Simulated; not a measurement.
# H_O (+1) in a 80-atom cell of GaBO3 (R-3c), part 2 of 2

Wanted: the geometry of H_O at charge +1 in GaBO3 (R-3c), and the states that it brings. We take a cell of 80 host atoms with 1 O taken out and 1 H put in.

Plane-wave PAW DFT, PBEsol; relaxation and single points of a defect supercell at fixed charge in a uniform background.

So far: Starting point; Relaxation, PBEsol.

## (3) Levels and charges at this geometry

Level of this step: plane-wave PAW DFT, PBEsol; single point of a charged defect supercell on the structure relaxed with PBEsol.

This run also reports how far each state near the gap is spread.

qp1.point/input.yaml

```yaml
crystal:
  checkpoint: "../qp1.relax_smeared.run"
  host: checkpoint
total_charge: 1
basis:
  ecutwfc: 420
  xc_grid: 2
hamiltonian:
  xc: pbesol
kpoints:
  mp_grid: { grid: [1, 1, 1] }
scf:
  occupations: { method: fermi_dirac, width: 0.01 }
  max_iter: 60
output:
  forces: true
  eigenvalues: true
  charged_corrections:
    epsilon: [3.9, 3.9, 3.48]
    static_epsilon: [10.39, 10.39, 11.08]
    defect_position: [0.625, 0.474462, 0.275538]
  eigenstates: { localisation: true }
  populations: true
  band_densities: [{ bands: [v1, v1] }, { bands: [c1, c1] }]
  write_density: true
  write_potential: true
  volumetric_format: npy
  elf: true
checkpoint:
  read: "../qp1.relax_smeared.run"
  write: "../qp1.point.run"
  compress: false
  write_wavefunctions: false
  write_every: 100000
```

On the command line:

```console
$ dft run input.yaml --threads 4 --pin off --max-ram 7536MiB --backend cpu --events-out ev --progress --plain --runs-dir out
```

Numbers of over 12 decimals in the logs are rounded to 6 here.

What it wrote:

```text
[...]
crystal.checkpoint: the structure is that of <dir>, a `relax` run, at its step 7: its result, under pbesol at a charge of 1 e; 80 atoms read, 0 with a starting moment; crystal.structure_sha256 for this input is
[...]
Crystal: 80 atoms, lattice volume = 688.139 Å³
Basis set: ecut = 420 eV, 13447 PW (Γ), exchange–correlation on 150×150×150 points (8 copies of the dense FFT grid, shifted against one another)
Bands: 349, of which v1, the nominal top of the filled ones, is band 269 counted from 1 (268 counted from 0)
Symmetry: 1 space group operations
[...]
k-points: 1
[...]
Stability of the state it starts from, as read at its close in the unpolarized treatment: not read negative (Ritz values of 1 − χ₀K, real part plus size of imaginary part, from 1.1 to 1.4, by its mixing steps under no symmetry)
[...]
SCF iter   1: F=—  HF=-88769.642102 eV  |F-HF|=—  |Δ(HF+E_count)|=         —  Δρ=1.46e-6  dr2=1.22e-8  ethr=7.18e-12  ⟨swp⟩=5.0  Hψ=845  notcnv=0
[...]
SCF iter   2: F=-88769.642102 eV  HF=-88769.642102 eV  |F-HF|=4.07e-10  |Δ(HF+E_count)|=   1.72e-9  Δρ=6.17e-7  dr2=2.80e-9  ethr=2.27e-12  ⟨swp⟩=6.0  Hψ=1651  notcnv=0
SCF 1 converged in 2 iterations: F = -88769.642102 eV  dr2 = 2.80e-9
[...]
SCF converged after 2 iterations
Free energy (F): -88769.642102 eV
[...]
Internal energy: -88769.642102 eV  (E = F + TS)
E sigma→0 (E₀):  -88769.642102 eV
Fermi energy:    9.605394 eV
[...]
--- Forces (eV/Å), atoms counted from 1 ---
  atom   1  Ga    -0.00027453     0.00015962     0.00060455
  atom   2  Ga     0.00020726     0.00085137    -0.00160329
  [... 12 atoms left out ...]
  atom  15  O      0.00103339    -0.00118972     0.00029344
  [... 9 atoms left out ...]
  atom  25  O      0.00122681    -0.00091687     0.00035931
  [... 2 atoms left out ...]
  atom  28  O     -0.00010040     0.00003830     0.00117982
  [... 12 atoms left out ...]
  atom  41  Ga     0.00097371     0.00046586    -0.00136303
  [... 4 atoms left out ...]
  atom  46  H      0.00086603    -0.00100085     0.00024708
  atom  47  O      0.00012382    -0.00158840    -0.00040088
  [... 15 atoms left out ...]
  atom  63  B     -0.00221424     0.00381592     0.00022124
  [... 4 atoms left out ...]
  atom  68  O     -0.00065627     0.00119007    -0.00117686
  [... 3 atoms left out ...]
  atom  72  Ga    -0.00059035    -0.00069321     0.00189420
  [... 4 atoms left out ...]
  atom  77  O      0.00019657    -0.00164661    -0.00028524
  [... 3 atoms left out ...]
  max |Σ_I F_I| component: 3.19e-5 eV/Å
[...]
F Makov-Payne    = n/a  (the rows are of the electrons' constant alone; dft place-levels tells what screens the charge)
[...]
--- Band table (eV) ---
[...]
--- Löwdin populations: 80 sites ---
  site symbol       q [e]
     0     Ga     11.9498
     1     Ga     11.9499
  [... 12 atoms left out ...]
    14      O      6.4793
  [... 9 atoms left out ...]
    24      O      6.4550
  [... 2 atoms left out ...]
    27      O      6.4858
  [... 12 atoms left out ...]
    40     Ga     11.9557
  [... 4 atoms left out ...]
    45      H      1.0269
    46      O      6.4793
  [... 15 atoms left out ...]
    62      B      2.5684
  [... 4 atoms left out ...]
    67      O      6.4858
  [... 3 atoms left out ...]
    71     Ga     11.9557
  [... 4 atoms left out ...]
    76      O      6.4550
  [... 3 atoms left out ...]
  spilling = 0.004436 (of n_electrons = 538.000000)
--- Band densities, each state counted as filled ---
  window                                       electrons  max residual (eV)  cut levels
  bands: [v1, v1]                               2.000000             1.5e-9           0
  bands: [c1, c1]                               2.000000             1.4e-5           0
```

It took 5.8 s on 4 threads of Arm Neoverse V2, shared host; peak memory 1.2 GiB.

States next to the filling edge at the first k-point, on the run's own zero (eigenstates.tsv). The participation number counts the atoms that a state is spread over, of 80; bands count from 0.

```
spin  band  energy (eV)  occupation  participation  largest share on  share
both   263        7.396        2.00           26.3               O56   0.07
both   264        7.397        2.00           18.7                O7   0.13
both   265        7.455        2.00           27.5               O76   0.08
both   266        7.459        2.00           29.5               O35   0.06
both   267        7.512        2.00           27.7               O76   0.07
both   268        7.525        2.00           32.0               O10   0.05
both   269       11.684        0.00           61.4              Ga41   0.04
both   270       12.275        0.00           15.0              Ga41   0.14
both   271       12.738        0.00           46.4              Ga41   0.06
both   272       12.818        0.00           40.1               B63   0.09
both   273       12.920        0.00           38.0               H46   0.07
```

Under PBEsol at the zone centre alone, the highest filled state is spread over 32 of 80 atoms, and the lowest empty one, 4.16 eV above it, is spread over 61 of 80 atoms.

Valence electrons by atom (Löwdin), nearest atoms first, with the excess over far atoms of the same element, which can also hold differences between inequivalent host sites (the log counts sites from 0):

```
atom  distance from the centre (Å)  electrons  excess
 H46                          0.20      1.027       -
 B63                          1.46      2.568   0.160
Ga41                          2.19     11.956   0.006
Ga72                          2.19     11.956   0.006
 O77                          2.41      6.455  -0.028
 O25                          2.41      6.455  -0.028
 O28                          2.66      6.486   0.002
 O68                          2.66      6.486   0.002
```

Smooth density of the highest filled band in the ac plane at fractional y = 0.474, through the centre, with atoms of O and Ga and H within 0.45 Å of it.

Ten steps, logarithmic in the rise over the least value, from '0' (0.00 × 1e-2 Å⁻³) to '9' (2.70 × 1e-2 Å⁻³), each cell a mean:
```
000158974223200000014653000000
000014675201110000002453100000
122100233100011122100122000001
246520001332000145520000133211
136850001477300025751000256520
002574000368510001574000158841
000256300024311000255200015651
001122200000011110112100000110
012221001110000111100001100000
012443113321000000121012211000
002577523443002200244212331000
101479963344201210146631332000
000258986223200010025663122100
000025787411100010002554101100
133101344310000112111122000101
246530000132100123321000233100
026861000367510023442100466410
001673000158840012554200268730
001366200013530001343200026640
001123100000011001122100001110
012221011100011100110000000000
002443023320000000111000000000
002576413442000000133200110000
101479852343100110035530010000
```
Columns run along a (10.8 Å), rows up along c (10.8 Å). Atoms in or near the plane, at fractional coordinates: O at (0.12, 0.28), O at (0.13, 0.77), Ga at (0.00, 0.00), O at (0.38, 0.22), Ga at (0.00, 0.50), O at (0.37, 0.73), H at (0.62, 0.25), O at (0.63, 0.78), Ga at (0.50, 0.00), O at (0.87, 0.22), Ga at (0.49, 0.52), O at (0.88, 0.72).

Smooth density of the lowest empty band in the ac plane at fractional y = 0.474, through the centre, with atoms of O and Ga and H within 0.45 Å of it.

Ten even steps from '_' (-2.95 × 1e-2 Å⁻³) to '@' (3.59 × 1e-2 Å⁻³), each cell a mean:
```
++==**++==================++**++==****++================++**
++******++==================++++++****++==================++
======++++++========================++++++==================
====++++==========================++++======================
====##@@##========================**@@##====================
====++####++======================++####++==================
========================++============++++============++++==
============================================================
====================++++++++++======================++++====
++++==================++********++==================++++**++
++++++================++**##====**++==================++**++
__==++++================++****::++**==================++++==
====**++==================++##%%%%%%**==================++++
++++**++++================++++##%%%%##++==================++
======++++====================++++****++++==================
====++++==============================++++==================
====**@@**==================================================
====++**##++========================**##++============++====
====================================++****++==========++++==
========================================++++================
======================++++++========================++++++==
++++==================++++****++++==================++++****
++**++==================++**++++**++================++****++
__==++==================++**==__==**++================++**++
```
Columns run along a (10.8 Å), rows up along c (10.8 Å). Atoms in or near the plane, at fractional coordinates: O at (0.12, 0.28), O at (0.13, 0.77), Ga at (0.00, 0.00), O at (0.38, 0.22), Ga at (0.00, 0.50), O at (0.37, 0.73), H at (0.62, 0.25), O at (0.63, 0.78), Ga at (0.50, 0.00), O at (0.87, 0.22), Ga at (0.49, 0.52), O at (0.88, 0.72).

Valence density in the ac plane at fractional y = 0.474, through the centre, with atoms of O and Ga and H within 0.45 Å of it. It is the smooth field of the valence electrons, not physical close to the nuclei.

Ten steps, logarithmic in the rise over the least value, from '0' (0 e/Å³) to '9' (27 e/Å³), each cell a mean:
```
775222210000013675212221000013
233211111000000233211111000000
122110011110000122110011110000
134421001232100134421001222100
135663101344310135653101244310
014665200245531014665300245531
001355310024542001355310024542
100022210001232100022210002332
100000100000122100000100000122
210000000000244310000000000123
731111000000158841111000000147
983222210000126873222210000137
775222221000002453222210000013
233211121000000111111221000000
122210011110000000000011110000
134421001222100001000001221000
135653101244310001210001344210
014665200135541001232000245531
001355310024553100122100135542
100122210001333100011100012332
100000100000122100000000000122
210000000000123210000000000123
631111000000147631111000000147
973222210000137983122210000137
```
Columns run along a (10.8 Å), rows up along c (10.8 Å). Atoms in or near the plane, at fractional coordinates: O at (0.12, 0.28), O at (0.13, 0.77), Ga at (0.00, 0.00), O at (0.38, 0.22), Ga at (0.00, 0.50), O at (0.37, 0.73), H at (0.62, 0.25), O at (0.63, 0.78), Ga at (0.50, 0.00), O at (0.87, 0.22), Ga at (0.49, 0.52), O at (0.88, 0.72).

From the caveats of place-levels on the PBEsol run of this state at the zone centre alone, each cut to its opening words:

- charge +1: it parts from the run at its places by a charge that spreads by about 2.9 Å along one vector (1.3 Å or more is wide), by its potential at epsilon [3.9, 3.9, [...]
- charge +1: its only k-point is the zone centre, where a defect's energies can be off by tenths of an eV or more
- charge +1: the far atoms show a dipole or second moment of the defect's charge, for which the correction takes or leaves out 0.081 eV: further moments aren't read, and [...]
- charge +1: its displacements don't fall off away from the defect: farther atoms stand 0.032 Å off the host's places

## (4) Outcome

| Item | Value |
| --- | --- |
| charge | +1 |
| total moment | none, the run has no spin polarisation |
| energy gained in the first finished relaxation of this state as set up | 2.97 eV, from the randomly displaced start |
| largest displacement from the ideal sites | 0.20 Å |
| neighbours of H46 | B 1.27, O 2.25, O 2.25, Ga 2.29, Ga 2.29, O 2.63, O 2.63 Å |
| move of H46 off its site | 0.19 Å |
| highest filled state at the first k-point | spread over 32 of 80 atoms |
| lowest empty state at the first k-point | 4.16 eV above it, spread over 61 of 80 atoms |

What this shows: At charge +1 the cell relaxes by 2.97 eV from its start (a figure that depends in part on that start) in its first finished relaxation; after the last one (PBEsol) atoms stand up to 0.20 Å from the ideal sites; at the first k-point the highest filled state is spread over 32 of 80 atoms and the lowest empty one lies 4.16 eV above it. place-levels (PBEsol) holds charge +1 at 0 μB, and puts (+1/−1) at 4.03 eV above the valence top, with a gap of 4.17 eV. The energy fell by 2.971 eV from the randomly displaced start; against the sites as typed, Ga41 ends farthest off, by 0.20 Å, once the mean shift is taken out. Against a neutral run at the same places, place-levels reads the difference in charge as wide (2.89 Å where it is widest against the cell, wide from 1.32 Å); the carrier so read can be that of either run. What this leaves open: sampling at the zone centre alone can move energies of charged and open-shell states by tenths of an eV or more in cells of this size; PBEsol makes the gap too small and tends to spread out bound carriers.

[Logs are printed without paths, hosts, clocks, repeated set-up lines and the standing remarks that a program may print on its own settings, such as how far it seeks lower states.]

[Hosts, paths, dates, database ids (printed as entryN), source tags and the programs' standing remarks are cut or masked in the printed files.]

[A defect's name tells the site on which it was built; relaxed atoms can leave that site.]

[For some hosts the program warned that the k-mesh of the response run may be too coarse for force constants and the static dielectric constant; such warnings are not shown here.]
